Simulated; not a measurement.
## AlP (F-43m): the PBE gap against the wavefunction cutoff

Aim: see how gap, energy and time of AlP (F-43m) follow the wavefunction cutoff.

Calculated with an electronic-structure code; DFT, PBE, plane waves, PAW; PAW set soft_1.

## (1) The starting structure

Symmetry: F-43m, No. 216, cubic system. The conventional cell has a = 5.473 Å, b = 5.473 Å, c = 5.473 Å, α = 90.00°, β = 90.00°, γ = 90.00°. Nearest to Al lie 4 P at 2.37 Å. Nearest to P lie 4 Al at 2.37 Å. Farther neighbours are not listed.

The cell and positions are those that the Materials Project relaxed with its own functionals (PBE, PBE+U or r2SCAN), kept fixed.

## (2) Wavefunction cutoff: 190 eV

input.yaml reads:

```yaml
crystal:
  lattice:
    - [0.0, 2.736483713, 2.736483713]
    - [2.736483713, 0.0, 2.736483713]
    - [2.736483713, 2.736483713, 0.0]
  atoms:
    - { symbol: Al, position: [0.0, 0.0, 0.0] }
    - { symbol: P, position: [0.75, 0.75, 0.75] }
kpoints:
  mp_grid: { grid: [8, 8, 8] }
  band_path:
    path:
      - [0.0, 0.0, 0.0]
      - [-0.5, -0.5, 0.0]
      - [-0.375, -0.375, 0.25]
      - [-0.375, 0.0, 0.375]
      - [0.0, 0.0, 0.5]
      - [-0.5, -0.25, 0.25]
    npoints: 1
hamiltonian:
  xc: pbe
  pseudopotentials: { kind: paw, paw: { folder: soft_1 } }
scf:
  occupations: { method: fermi_dirac, width: 0.02 }
  n_extra_bands: 4
  max_iter: 80
output:
  eigenvalues: true
basis:
  ecutwfc: 190.0
```

Run with:

```console
> dft run input.yaml --threads 3 --pin off --max-ram 92160MiB --backend cuda --events-out ev --progress --plain --runs-dir out --devices 1 --max-vram 13GiB
```

Numbers of over 12 decimals in the logs are rounded to 6 here.

The program printed:

```text
Warning: basis.ecutwfc = 190 eV is below the records' recommended 420 eV, and the density's cutoff is lower with it unless basis.ecutrho_ratio is high enough to keep the records' density cutoff: compare with a run at a higher cutoff
scf.n_extra_bands = 4 over 4 filled bands (N_el = 8.0): the run solves 8 bands
GPUs: using 1 of 1 available (devices: 1).
Engine: dft, x86_64-unknown-linux-gnu
Pseudopotentials: kind: paw
Pseudopotential: Al, paw, valence charge 3, recommended cutoff 420 eV (normal), soft_1/Al.paw
Pseudopotential: P, paw, valence charge 5, recommended cutoff 420 eV (normal), soft_1/P.paw
Functional definition: PBE
  parameter kappa = 0.804
  parameter beta = 0.066725
  exchange = pbe_x(kappa = kappa, mu = beta*pi^2/3)
  correlation = pbe_c(beta = beta)
device memory: the entry about to start is reckoned to put 0.5 GiB on a device that reports 48.9 GiB free (of which the cap on the GPU budget leaves the run 13.0 GiB)
GPU FFT provider: cuFFT
GPU libraries: cuBLAS 13.8.2, cuFFT 12.4.0, cuSOLVER 12.3.4
Crystal: 2 atoms, lattice volume = 40.983 Å³
Basis set: ecut = 190 eV, 259 PW (Γ)
Bands: 8, of which v1, the nominal top of the filled ones, is band 4 counted from 1 (3 counted from 0)
Symmetry: 24 space group operations
Space group: F-43m (ITA 216), of the structure as read, at distance tolerance 3.4e-5 Å
k-points: 29 of 512 (time reversal used)
Non-local potential: Al, projectors of the file, l = 0: 2, l = 1: 2, l = 2: 1
Non-local potential: P, projectors of the file, l = 0: 2, l = 1: 2, l = 2: 1
PAW form: soft (Blöchl's): semilocal exchange-correlation on the pseudo side does not see the compensation charge
PAW one-centre angular grid: Al, 110 points (default); XC on 64 Gauss nodes
PAW one-centre angular grid: P, 110 points (default); XC on 64 Gauss nodes
Initial density: superposition of atomic densities (chi_scale 0.1, normalization cell, long waves kept (reshape's long-wave potential 0.00 eV rms))
Initial wavefunctions: pseudopotential atomic-orbital guess
GPU buffer pool allocated for 5832 grid points (all kernels)
GPU transforms: local potential and band sums: pruned to the plane-wave sphere, on 18×18×18
Functional: x = pbe(κ = 0.804, μ = 0.219515), c = pbe(β = 0.066725)
SCF iter   1: F=—  HF=-1294.093988 eV  |F-HF|=—  |Δ(HF+E_count)|=         —  Δρ=4.48e-2  dr2=1.04e0  ethr=3.10e-3  ⟨swp⟩=6.2  Hψ=2054  notcnv=0
preconditioner: auto → none  [insulator: Δε(μ)=2.248 eV  Ē_g=10.208 eV  σ=0.020 eV  W_gap=1.00  n_scr=8 (ndim 8)  ℏωp=16.4 eV  f_vac=0.000  D(μ)=0.00/eV (n_scr^D=0)  ε∞_Penn≈3.6]
SCF iter   2: F=—  HF=-1293.841670 eV  |F-HF|=—  |Δ(HF+E_count)|=   2.52e-1  Δρ=1.95e-2  dr2=1.04e-1  ethr=3.10e-3  ⟨swp⟩=2.5  Hψ=676  notcnv=0
SCF iter   3: F=—  HF=-1293.827261 eV  |F-HF|=—  |Δ(HF+E_count)|=   1.44e-2  Δρ=6.39e-3  dr2=1.31e-2  ethr=1.31e-3  ⟨swp⟩=1.0  Hψ=234  notcnv=0
SCF iter   4: F=—  HF=-1293.825915 eV  |F-HF|=—  |Δ(HF+E_count)|=   1.35e-3  Δρ=4.14e-4  dr2=5.52e-5  ethr=1.64e-4  ⟨swp⟩=2.0  Hψ=325  notcnv=0
SCF iter   5: F=—  HF=-1293.825941 eV  |F-HF|=—  |Δ(HF+E_count)|=   2.59e-5  Δρ=7.13e-5  dr2=9.56e-7  ethr=6.90e-7  ⟨swp⟩=2.6  Hψ=346  notcnv=0
SCF iter   6: F=-1293.825942 eV  HF=-1293.825942 eV  |F-HF|=5.95e-9  |Δ(HF+E_count)|=   1.28e-6  Δρ=4.90e-6  dr2=1.66e-8  ethr=1.25e-9  ⟨swp⟩=4.0  Hψ=1025  notcnv=0
SCF 1 converged in 6 iterations: F = -1293.825942 eV  dr2 = 1.66e-8
[...]
device memory: the entry about to start is reckoned to put 0.6 GiB on a device that reports 47.6 GiB free (of which the cap on the GPU budget leaves the run 13.0 GiB)
NSCF: frozen V_eff on 6 k-points
SCF converged after 6 iterations
Free energy (F): -1293.825942 eV
Harris-Foulkes:  -1293.825942 eV  (|F-HF|=5.95e-9)
Internal energy: -1293.825942 eV  (E = F + TS)
E sigma→0 (E₀):  -1293.825942 eV
Fermi energy:    5.817524 eV
--- Per-component energies (eV) ---
  E_band       = 4.879284
  E_kinetic    = 91.185680
  E_local      = -77.821487  (includes V_loc(G=0)·N_el)
  E_nonlocal   = 43.211566
  E_hartree    = 25.089814
  E_xc         = -110.771391
  E_vxc        = -90.351526  (∫ρ·V_xc dr)
  E_paw        = -1028.000055  (= ΣΔE_a)
  E_vpaw       = -11.523413  (= ΣTr[D̂ρ^β])
  E_aug_tail   = -0.000132  (compensation charges beyond the density's cutoff)
  E_ewald      = -236.719938
  E_smearing   = -0.000000  (= −TS)
  E_closure    = -0.000000  (closes the sum)
  Σ components = -1293.825942   (vs F -1293.825942, Δ=0.00e0)
--- Band table (eV; the first three rows and the last of 29) ---
  k-point 0: bands = ["-6.3949", "4.9737", "4.9737", "4.9737", "8.3994", "9.6341", "9.6341", "9.6341"]
  k-point 1: bands = ["-6.2147", "3.7841", "4.8313", "4.8313", "8.7988", "9.9141", "9.9141", "10.1406"]
  k-point 2: bands = ["-5.7090", "1.8596", "4.5508", "4.5508", "8.4109", "10.2161", "10.2161", "11.9510"]
  k-point 28: bands = ["-3.9497", "0.0615", "1.8566", "2.2313", "9.3077", "10.8931", "11.1860", "11.4829"]
```

Elapsed: 7.2 s, on 1 × NVIDIA H100 80GB HBM3 (shared by 6 runs) with 3 threads of AMD EPYC 7R13 (Zen 3), shared host; peak memory 0.85 GiB; 2.8 s of CPU time.

This step gave:

```
gap                  : 1.688 eV
valence top at       : Γ
conduction bottom at : X
least direct gap     : 3.426 eV
```

The gap is indirect, with the least direct gap 1.74 eV higher.

## (3) Wavefunction cutoff: 290 eV

input.yaml, as its differences from that of step 2:

```diff
@@ -23,3 +23,3 @@
 scf:
-  occupations: { method: fermi_dirac, width: 0.02 }
+  occupations: { method: fixed }
   n_extra_bands: 4
@@ -29,2 +29,2 @@
 basis:
-  ecutwfc: 190.0
+  ecutwfc: 290.0
```

The program printed:

```text
[...]
GPUs: using 1 of 1 available (devices: 1).
[...]
GPU FFT provider: cuFFT
GPU libraries: cuBLAS 13.8.2, cuFFT 12.4.0, cuSOLVER 12.3.4
Crystal: 2 atoms, lattice volume = 40.983 Å³
Basis set: ecut = 290 eV, 459 PW (Γ)
Bands: 8, of which v1, the nominal top of the filled ones, is band 4 counted from 1 (3 counted from 0)
[... 1 set-up line as in the run before ...]
[...]
SCF 1 converged in 6 iterations: F = -1294.389358 eV  dr2 = 2.54e-8
[...]
NSCF: frozen V_eff on 6 k-points
SCF converged after 6 iterations
Free energy (F): -1294.389358 eV
[...]
Internal energy: -1294.389358 eV  (E = F + TS)
E sigma→0 (E₀):  -1294.389358 eV
Fermi energy:    4.967497 eV
[...]
--- Band table (eV; the first three rows and the last of 29) ---
[...]
```

It took 8.6 s on 1 × NVIDIA H100 80GB HBM3 (shared by 6 runs) with 3 threads; peak memory 0.85 GiB; 3.2 s of CPU time.

This step gave:

```
gap                  : 1.599 eV
valence top at       : Γ
conduction bottom at : X
least direct gap     : 3.261 eV
```

The gap is 1.599 eV, −0.089 eV from the run before at this level.

## (4) Wavefunction cutoff: 420 eV (the default)

input.yaml, the sections that differ from step 3:

```yaml
kpoints:
  mp_grid: { grid: [8, 8, 8] }
  band_path:
    path:
      - [[0.0, 0.0, 0.0], [-0.5, -0.5, 0.0], [-0.375, -0.375, 0.25]]
      - [[-0.375, 0.0, 0.375], [0.0, 0.0, 0.0], [0.0, 0.0, 0.5], [-0.5, -0.25, 0.25], [-0.5, -0.5, 0.0]]
    npoints: 10
scf:
  occupations: { method: fermi_dirac, width: 0.02 }
  n_extra_bands: 4
output:
  eigenvalues: true
  write_density: true
  write_potential: true
  elf: true
  volumetric_format: npy
# crystal, hamiltonian: as in step 3
# basis: removed
```

The program printed:

```text
[...]
GPUs: using 1 of 1 available (devices: 1).
[...]
GPU FFT provider: cuFFT
GPU libraries: cuBLAS 13.8.2, cuFFT 12.4.0, cuSOLVER 12.3.4
Crystal: 2 atoms, lattice volume = 40.983 Å³
Basis set: ecut = 420 eV, 821 PW (Γ)
Bands: 8, of which v1, the nominal top of the filled ones, is band 4 counted from 1 (3 counted from 0)
[... 1 set-up line as in the run before ...]
[...]
SCF 1 converged in 6 iterations: F = -1294.441095 eV  dr2 = 3.87e-8
[...]
NSCF: frozen V_eff on 62 k-points, pencils in batches of 32, up to order 40
SCF converged after 6 iterations
Free energy (F): -1294.441095 eV
[...]
Internal energy: -1294.441095 eV  (E = F + TS)
E sigma→0 (E₀):  -1294.441095 eV
Fermi energy:    5.762080 eV
[...]
--- Band table (eV; the first three rows and the last of 29) ---
[...]
```

The job ended after 6.3 s (1 × NVIDIA H100 80GB HBM3 (shared by 6 runs) with 3 threads; peak memory 0.87 GiB; 3 s of CPU time).

Numbers from this step:

| Item | Value |
| --- | --- |
| gap | 1.595 eV |
| valence top at | Γ |
| conduction bottom at | X |
| least direct gap | 3.248 eV |

The gap is 1.595 eV, −0.003 eV from the run before at this level.

## (5) Wavefunction cutoff: 630 eV

input.yaml, the sections that differ from step 4:

```yaml
kpoints:
  mp_grid: { grid: [8, 8, 8] }
  band_path:
    path:
      - [0.0, 0.0, 0.0]
      - [-0.5, -0.5, 0.0]
      - [-0.375, -0.375, 0.25]
      - [-0.375, 0.0, 0.375]
      - [0.0, 0.0, 0.5]
      - [-0.5, -0.25, 0.25]
    npoints: 1
scf:
  occupations: { method: fixed }
  n_extra_bands: 4
  max_iter: 80
output:
  eigenvalues: true
basis:
  ecutwfc: 630.0
# crystal, hamiltonian: as in step 4
```

The program printed:

```text
[...]
GPUs: using 1 of 1 available (devices: 1).
[...]
GPU FFT provider: cuFFT
GPU libraries: cuBLAS 13.8.2, cuFFT 12.4.0, cuSOLVER 12.3.4
Crystal: 2 atoms, lattice volume = 40.983 Å³
Basis set: ecut = 630 eV, 1459 PW (Γ)
Bands: 8, of which v1, the nominal top of the filled ones, is band 4 counted from 1 (3 counted from 0)
[... 1 set-up line as in the run before ...]
[...]
SCF 1 converged in 6 iterations: F = -1294.441597 eV  dr2 = 4.96e-8
[...]
SCF converged after 6 iterations
Free energy (F): -1294.441597 eV
[...]
Internal energy: -1294.441597 eV  (E = F + TS)
E sigma→0 (E₀):  -1294.441597 eV
Fermi energy:    4.964250 eV
[...]
--- Band table (eV; the first three rows and the last of 29) ---
[...]
```

Elapsed: 9.5 s, on 1 × NVIDIA H100 80GB HBM3 (shared by 6 runs) with 3 threads; peak memory 0.85 GiB; 2.7 s of CPU time.

Numbers from this step:

| Quantity | Value |
| --- | --- |
| gap | 1.595 eV |
| valence top at | Γ |
| conduction bottom at | X |
| least direct gap | 3.248 eV |

The gap is 1.595 eV, as in the run before at this level.

## (6) The series

Differences are against the last row; a negative gap means that bands overlap, and a run with a band path holds that path's time. Times are wall times on 1 × NVIDIA H100 80GB HBM3 (shared by 6 runs) with 3 threads of AMD EPYC 7R13 (Zen 3), shared host, good to a factor of about two.

| wavefunction cutoff | gap (eV) | direct gap (eV) | gap error (eV) | energy error (meV/atom) | irreducible k | time |
| --- | --- | --- | --- | --- | --- | --- |
| 190 eV | 1.688 | 3.426 | +0.092 | +307.8 | 29 | 7.2 s |
| 290 eV | 1.599 | 3.261 | +0.003 | +26.1 | 29 | 8.6 s |
| 420 eV | 1.595 | 3.248 | +0.000 | +0.3 | 29 | 6.3 s |
| 630 eV | 1.595 | 3.248 | +0.000 | +0.0 | 29 | 9.5 s |

## (7) Outcome

```yaml
190_ev: 1.688 eV
290_ev: 1.599 eV
420_ev: 1.595 eV
630_ev: 1.595 eV
```

What this shows: The gap holds to 0.02 eV from 290 eV on. At 190 eV the gap is off by +0.092 eV and the energy by +308 meV/atom.

[Paths, hosts, dates, memory and timing lines, banners, echoed tables and standing remarks are left out of the program output.]

[Logs are printed without paths, hosts, clocks, repeated set-up lines and the standing remarks that a program may print on its own settings, such as how far it seeks lower states.]

[Runs of the session that timed out or met a known fault of the program may be left out.]

[Cells called generated may have been cut or substituted from an entry of the Crystallography Open Database or the Materials Project.]

[Hosts, paths, dates, database ids (printed as entryN), source tags and the programs' standing remarks are cut or masked in the printed files.]
